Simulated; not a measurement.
# What BaCeO3 (Pm-3m) distorts into, part 3 of 3

Wanted: the energy along a soft mode of BaCeO3 (Pm-3m) and the structure at the end.

DFT PBEsol+U, scalar-relativistic, plane waves, PAW.

So far. Step 5 (Energy along the mode, all amplitudes (two of the runs …): The lowest of the steps tried is the last one, at 0.6 Å, 51.2 meV/atom below the parent; the bottom of the well need not coincide with a step. Step 7 (The new phase in its own primitive cell): The largest force component left is 0.16 meV/Å and the pressure is 0.001 GPa, within the tolerances set. The cell now holds 16.85 Å³/atom. The relaxed cell has a, b, c = 6.188, 8.720, 6.246 Å (conventional setting).

The database entry behind the starting cell is an old determination (1934), so it need not match the best structure at ambient conditions.

## 8. Modes of the new phase

A relaxed structure may still be a saddle point, so its zone-centre modes are computed. The response to a homogeneous field gives the Born charges and the dielectric tensor.

The input, input.yaml:

```yaml
crystal:
  lattice:
    - [-3.0937664401, 4.3597637519, 3.1232423802]
    - [3.0937664401, -4.3597637519, 3.1232423802]
    - [3.0937664401, 4.3597637519, -3.1232423802]
  atoms:
    - { symbol: Ba, position: [0.7622243956, 0.0122243956, 0.75] }
    - { symbol: Ba, position: [0.2377756044, 0.9877756044, 0.25] }
    - { symbol: Ce, position: [0.0, 0.5, 0.5] }
    - { symbol: Ce, position: [0.5, 0.5, 0.0] }
    - { symbol: O, position: [0.6597685452, 0.4097685452, 0.25] }
    - { symbol: O, position: [0.3402314548, 0.5902314548, 0.75] }
    - { symbol: O, position: [0.8016104184, 0.0, 0.3016104184] }
    - { symbol: O, position: [0.1983895816, 0.0, 0.6983895816] }
    - { symbol: O, position: [0.1983895816, 0.5, 0.1983895816] }
    - { symbol: O, position: [0.8016104184, 0.5, 0.8016104184] }
kpoints:
  mp_grid: { grid: [4, 4, 4] }
hamiltonian:
  xc: pbesol
  hubbard: { sites: [{ species: Ce, l: f, u_eff: 5.0 }] }
scf:
  occupations: { method: fixed }
  convergence: { dr2_threshold: 1.0e-10 }
output:
  eigenvalues: true
phonons:
  method: dfpt
  dielectric: true
  rigid_motions: translations
```

The run is started by

```console
dft run input.yaml --threads 8 --pin off --max-ram 14336MiB --backend cpu --events-out ev --progress --plain --runs-dir out
```

Numbers of over 12 decimals in the logs are rounded to 6 here.

What it wrote:

```text
[...]
Crystal: 10 atoms, lattice volume = 168.506 Å³
Basis set: ecut = 420 eV, 3315 PW (Γ), exchange–correlation on 96×96×96 points (8 copies of the dense FFT grid, shifted against one another)
Bands: 50, of which v1, the nominal top of the filled ones, is band 40 counted from 1 (39 counted from 0)
Symmetry: 8 space group operations
k-points: 36 of 64 (irreducible under 1 space group operation, time reversal used)
[...]
SCF iter   1: F=—  HF=-28081.169478 eV  |F-HF|=—  |Δ(HF+E_count)|=         —  Δρ=1.47e-1  dr2=2.01e1  ethr=3.10e-3  ⟨swp⟩=8.8  Hψ=9524  notcnv=0  defer=230
[...]
SCF iter  13: F=-28072.712886 eV  HF=-28072.712886 eV  |F-HF|=3.64e-12  |Δ(HF+E_count)|=  1.86e-10  Δρ=9.64e-8  dr2=2.37e-11  ethr=1.00e-12  ⟨swp⟩=21.1  Hψ=17810  notcnv=0
SCF 1 converged in 13 iterations: F = -28072.712886 eV  dr2 = 2.37e-11
[...]
NSCF: frozen V_eff on 4 k-points
[...]
DFPT response loops at Γ: preconditioner auto → Resta (q_TF=auto, 2.410 Å⁻¹)  ε∞=4.7 (no band partly filled); β = 1.00, the filter's whole step (`scf.mixing.beta` (0.50) is not read by the response loops at its default; to damp them type it under 1.00, their step now; it binds the ground state too); Broyden in place of MSR1
── the response to a field inside a basis, on 4×4×4 k-points: an SCF that follows is theirs, and a resumed run solves both again ──
Bands: 41, of which v1, the nominal top of the filled ones, is band 40 counted from 1 (39 counted from 0)
k-points: 17 of 64
[...]
Eigensolver: Dense (17 Hₖ)
SCF iter   1: F=—  HF=-28072.437932 eV  |F-HF|=—  |Δ(HF+E_count)|=         —  Δρ=6.45e-4  dr2=2.23e-4  ethr=1.00e-1
[...]
SCF iter   9: F=-28072.438003 eV  HF=-28072.438003 eV  |F-HF|=3.64e-12  |Δ(HF+E_count)|=  3.82e-10  Δρ=1.46e-7  dr2=4.12e-11  ethr=1.69e-12
SCF 1 converged in 9 iterations: F = -28072.438003 eV  dr2 = 4.12e-11
[...]
SCF converged after 13 iterations
Free energy (F): -28072.712886 eV
[...]
Internal energy: -28072.712886 eV  (E = F + TS)
E sigma→0 (E₀):  -28072.712886 eV
Fermi energy:    9.120071 eV
[...]
--- Band table (eV; the first three rows and the last of 36) ---
  k-point 0: bands = [... 36 lower, 8.5583, 8.9900, 9.0859, 9.1201, 11.8873, 11.9034, 11.9221, 12.1937, ... 6 higher]
  k-point 1: bands = [... 36 lower, 8.5389, 8.6522, 8.8373, 8.9171, 11.9672, 12.0013, 12.0145, 12.2115, ... 6 higher]
  k-point 2: bands = [... 36 lower, 8.5241, 8.5241, 8.6513, 8.6513, 12.1454, 12.1454, 12.1918, 12.1918, ... 6 higher]
  k-point 35: bands = [... 36 lower, 8.8060, 8.9061, 8.9737, 9.0916, 12.0025, 12.0215, 12.1913, 12.2033, ... 6 higher]
Occupation matrices written to <dir>
[...]
k mesh reduced under 1 symmetry operation, with k and −k counted as one. Each operation leaves every solved perturbation unchanged. A smaller set is not considered because the run has a Hubbard term
  ASR residual: 7.225e-5 → 0.000e0 eV/Å²; symmetrization residual: 1.226e-7 eV/Å²
  ASR residual per site (eV/Å²): 1.68e-5 1.68e-5 2.24e-6 2.24e-6 7.22e-5 7.22e-5 3.31e-5 3.31e-5 3.31e-5 3.31e-5
  Γ frequencies (cm⁻¹): 0.00 0.00 0.00 60.07 69.54 84.78 97.86 111.74 114.41 121.10 130.55 153.19 177.88 180.58 186.86 191.08 226.22 227.90 242.61 247.24 278.56 287.68 288.47 322.78 342.84 362.70 366.45 382.18 400.88 680.49
  ε∞ (high-frequency dielectric tensor):
        5.006605     0.000000     0.000000
        0.000000     5.045084     0.000000
        0.000000     0.000000     5.148997
  ε⁰ (static dielectric tensor: ions relaxed, cell fixed):
       45.982276     0.000000     0.000000
        0.000000    27.791921    -0.000000
        0.000000    -0.000000    24.495853
  ε⁰ − ε∞ (ionic part):
       40.975672     0.000000     0.000000
        0.000000    22.746837    -0.000000
        0.000000    -0.000000    19.346856
  softest optical mode at Γ: 60.07 cm⁻¹; the repairs (sum rule, projections) moved no ω² at Γ by more than (1.14 cm⁻¹)²
  Born effective charges Z* (e; rows j = field, columns β = displacement):
    site 0:
         2.62405    0.00000   -0.00000
         0.00000    2.49979   -0.00000
         0.00000    0.00000    2.90193
    site 1:
         2.62405    0.00000   -0.00000
         0.00000    2.49979   -0.00000
         0.00000    0.00000    2.90193
    site 2:
         5.47854    0.00000   -0.00000
         0.00000    5.71406    0.21422
         0.00000   -0.59450    5.69551
    site 3:
         5.47854    0.00000   -0.00000
         0.00000    5.71406   -0.21422
         0.00000    0.59450    5.69551
    site 4:
        -1.58789    0.00000   -0.00000
         0.00000   -4.63265   -0.00000
         0.00000    0.00000   -2.09367
    site 5:
        -1.58789    0.00000   -0.00000
         0.00000   -4.63265   -0.00000
         0.00000    0.00000   -2.09367
    site 6:
        -3.25735   -0.00000   -1.44812
         0.00000   -1.79060   -0.00000
        -1.41771    0.00000   -3.25188
    site 7:
        -3.25735    0.00000   -1.44812
         0.00000   -1.79060   -0.00000
        -1.41771    0.00000   -3.25188
    site 8:
        -3.25735    0.00000    1.44812
         0.00000   -1.79060   -0.00000
         1.41771    0.00000   -3.25188
    site 9:
        -3.25735    0.00000    1.44812
         0.00000   -1.79060   -0.00000
         1.41771    0.00000   -3.25188
  Z* charge neutrality: 1.534e-2 e pre-enforcement
  solved inside a basis spanned on kpoints, on 4×4×4 k-points, its susceptibility summed on 6×8×6: ε∞ is read to err by 3.1e-2, Z* by 3.0e-2 e (field_mesh: kpoints solves on kpoints); Z* is corrected for what the basis lacks
  optical modes at Γ without the LO–TO term, one row a degenerate level:
      ω (cm⁻¹)  modes    IR ((D/Å)²/amu)
         60.07      1             0.0000
[...]
optical modes at Γ + LO–TO along q̂ = [1.0000, 0.0000, 0.0000]:
      ω (cm⁻¹)  modes    IR ((D/Å)²/amu)
[...]
optical modes at Γ + LO–TO along q̂ = [0.0000, 1.0000, 0.0000]:
      ω (cm⁻¹)  modes    IR ((D/Å)²/amu)
[...]
optical modes at Γ + LO–TO along q̂ = [0.0000, 0.0000, 1.0000]:
      ω (cm⁻¹)  modes    IR ((D/Å)²/amu)
[...]
247.24      1             0.0000
        259.94      1             0.7687
        287.68      1             0.0000
        288.47      1             0.0000
        319.91      1             3.7653
        322.78      1             0.0000
        342.84      1             0.0000
        362.70      1             0.0000
        366.45      1            45.2764
        382.18      1            56.0467
        596.63      1            94.0581
        680.49      1             0.0000
```

Run time: 2.5 min. Hardware: 8 threads of AMD EPYC 7R43, shared host; peak memory 4.8 GiB.

This step gave:

```
sum-rule residual before enforcement                    : 7.22e-5 eV/Å²
miss of the charge sum rule                             : 0.01534 e
estimated error of the dielectric tensor                : 0.03124
estimated error of the Born charges                     : 0.02955 e
point group                                             : mmm
highest optical mode at the zone centre (no LO-TO term) : 680.5 cm⁻¹
lowest optical zone-centre mode                         : 60.07 cm⁻¹
mean high-frequency dielectric constant                 : 5.067
largest Born charge (third of the trace)                : 5.629 e
mean static dielectric constant                         : 32.76
top of the zone-centre spectrum with the field          : 680.5 cm⁻¹
```

Without the LO-TO term. Patterns of degenerate modes are one choice out of their space. The modes at Γ (shares of kinetic energy by element, %):

```csv
mode,frequency (cm⁻¹),symmetry,Ba %,Ce %,O %
1,0.0,acoustic,42,43,15
2,0.0,acoustic,42,43,15
3,0.0,acoustic,42,43,15
4,60.1,B2g,67,0,33
5,69.5,B3u,42,11,47
6,84.8,B1g,0,0,100
7,97.9,B3g,99,0,1
8,111.7,Ag,99,0,1
9,114.4,B2u,57,29,14
10,121.1,B2g,30,0,70
11,130.6,B1u,57,33,10
12,153.2,B3u,14,13,73
13,177.9,B2u,0,53,47
14,180.6,Au,0,31,69
15,186.9,B3u,2,29,69
16,191.1,B1u,0,73,27
17,226.2,B1u,0,37,63
18,227.9,Au,0,69,31
19,242.6,B2u,1,72,27
20,247.2,Ag,1,0,99
21,278.6,B1u,0,11,88
22,287.7,B3g,1,0,99
23,288.5,B2g,3,0,97
24,322.8,Ag,0,0,100
25,342.8,B3g,0,0,100
26,362.7,B1g,0,0,100
27,366.4,B2u,0,2,98
28,382.2,B3u,0,4,96
29,400.9,B1u,0,2,97
30,680.5,B3g,0,0,100
```

Displacements in mode 4 (60.1 cm⁻¹), the largest set to 1:
```
Ba1  0.54  0.00  0.00
Ba2 -0.54  0.00  0.00
Ce3  0.00  0.00  0.00
Ce4  0.00  0.00  0.00
O5  -1.00  0.00  0.00
O6   1.00  0.00  0.00
O7   0.00  0.32  0.00
O8   0.00 -0.32  0.00
O9   0.00  0.32  0.00
O10  0.00 -0.32  0.00
```

Displacements in mode 6 (84.8 cm⁻¹), the largest set to 1:
```
Ba1  0.00  0.00  0.00
Ba2  0.00  0.00  0.00
Ce3  0.00  0.00  0.00
Ce4  0.00  0.00  0.00
O5   0.00  0.00  0.00
O6   0.00  0.00  0.00
O7  -1.00  0.00  1.00
O8   1.00  0.00 -1.00
O9   1.00  0.00  1.00
O10 -1.00  0.00 -1.00
```

Optical modes at the zone centre, without and with the macroscopic field of the longitudinal modes; each column is sorted by frequency, so a row need not hold one and the same mode. Modes with and without the field, by row:

```csv
rank among optical modes,no field (cm⁻¹),"q along (1, 0, 0) (cm⁻¹)","q along (0, 1, 0) (cm⁻¹)","q along (0, 0, 1) (cm⁻¹)"
1,60.1,60.1,60.1,60.1
2,69.5,84.8,69.5,69.5
3,84.8,97.9,84.8,84.8
4,97.9,101,97.9,97.9
5,111.7,111.7,111.7,111.7
6,114.4,114.4,121.1,114.4
7,121.1,121.1,121.3,121.1
8,130.6,130.6,130.6,135.5
9,153.2,153.2,153.2,153.2
10,177.9,177.9,180.6,177.9
11,180.6,180.6,186.9,180.6
12,186.9,191.1,191.1,186.9
13,191.1,226.2,211.5,204.5
14,226.2,227.9,226.2,227.9
15,227.9,242.6,227.9,242.6
16,242.6,247.2,247.2,247.2
17,247.2,253.3,278.6,259.9
18,278.6,278.6,287.7,287.7
19,287.7,287.7,288.5,288.5
20,288.5,288.5,288.5,319.9
21,322.8,322.8,322.8,322.8
22,342.8,342.8,342.8,342.8
23,362.7,362.7,362.7,362.7
24,366.4,366.4,382.2,366.4
25,382.2,400.9,400.9,382.2
26,400.9,588.2,573.7,596.6
27,680.5,680.5,680.5,680.5
```

Born charge (rows field, columns displacement) (e), principal values of the symmetric part by kind of site:

```csv
atom,atoms with these values,low,middle,high,mean
Ba1,2,2.50,2.62,2.90,2.68
Ce3,2,5.48,5.51,5.90,5.63
O5,2,-4.63,-2.09,-1.59,-2.77
O7,4,-4.69,-1.82,-1.79,-2.77
```

In full for Ce3:

```
 5.48  0.00  0.00
 0.00  5.71  0.21
 0.00 -0.59  5.70
```

High-frequency dielectric tensor:

```
5.01 0.00 0.00
0.00 5.05 0.00
0.00 0.00 5.15
```

Static dielectric tensor (ions relaxed, fixed cell):

```
45.98  0.00  0.00
 0.00 27.79  0.00
 0.00  0.00 24.50
```

Transverse modes. Infrared lines, with heights relative to the strongest:

```csv
position (cm⁻¹),lines merged,relative intensity
60,1,0.0
70,1,18
85,1,0.0
98,1,0.0
112,1,0.0
114,1,7.9
121,1,0.0
130,1,6.0
153,1,0.0
178,1,47
181,1,0.0
187,1,47
191,1,31
226,1,39
228,1,0.0
243,1,31
247,1,0.0
279,1,19
288,2,0.0
323,1,0.0
343,1,0.0
363,1,0.0
366,1,81
382,1,100
401,1,80
680,1,0.0
```

Before it was imposed, the acoustic sum rule was missed by 7.2e-5 eV/Å² and the charge sum rule by 0.015 e. Small misses are needed for a sound result but don't prove that mesh and cutoff are converged. The lowest optical mode is real, 60.1 cm⁻¹.

## 9. The phases reached

The phases reached along the modes that were followed are set side by side.

Energies are those of the first relaxation, on the mesh of the frozen mode; space group, volume and gap are those of the last relaxation. Phases, by row:

```csv
mode frozen in,space group,energy from parent (meV/atom),volume (Å³/atom),gap on mesh (eV),lowest zone-centre optical mode (cm⁻¹),largest shift (Å)
parent,Pm-3m,0,17.36,2.881,–,–
"q = (-0.5, -0.5, -0.5), 173i cm⁻¹",I4/mcm,-54.39,16.85,2.784,-87.3,0.562
"q = (-0.5, -0.5, -0.5), 173i cm⁻¹",R-3c,-59.96,16.88,2.769,-40.6,0.475
"q = (-0.5, -0.5, -0.5), 173i cm⁻¹",Imma,-62.89,16.85,2.767,60.1,0.564
```

## 10. Summary of results

| Property | Result |
| --- | --- |
| unstable mode of the parent | q = (-0.5, -0.5, -0.5), 173i cm⁻¹ |
| depth at the lowest point sampled | 51.2 meV/atom |
| largest atomic shift at that point | 0.6 Å |
| space group reached (within 0.01 Å) | Imma |
| energy gained over the parent (first relaxation, on the mesh of the frozen mode) | 62.9 meV/atom |
| volume per atom, phase reached | 16.9 Å³ |
| gap on the k-mesh, phase reached | 2.77 eV |
| lowest optical zone-centre mode, phase reached | 60.1 cm⁻¹ |
| highest optical mode at the zone centre (no LO-TO term), phase reached | 680 cm⁻¹ |

In words: Along this mode the structure falls into Imma, 62.9 meV/atom below the parent. At the parent's cell the well is 51.23 meV/atom deep on the steps tried, with its lowest point at a shift of 0.6 Å. That is the last step tried, so the steps alone don't bracket the bottom of the well. Relaxing atoms and cell changes the gain by +11.66 meV/atom against the lowest step (energies at zero smearing). The new phase has no imaginary mode at the zone centre of its cell; other wavevectors were not checked. Of the 3 patterns followed to their end from this parent, this one reaches the lowest energy. Each path keeps the symmetry of its pattern, so a lower phase may lie along a pattern not tried. Spin-orbit coupling is left out, which can matter for the heavy elements here.

[Logs are printed without paths, hosts, clocks, repeated set-up lines and the standing remarks that a program may print on its own settings, such as how far it seeks lower states.]

[Hosts, paths, dates, database ids (printed as entryN), source tags and the programs' standing remarks are cut or masked in the printed files.]
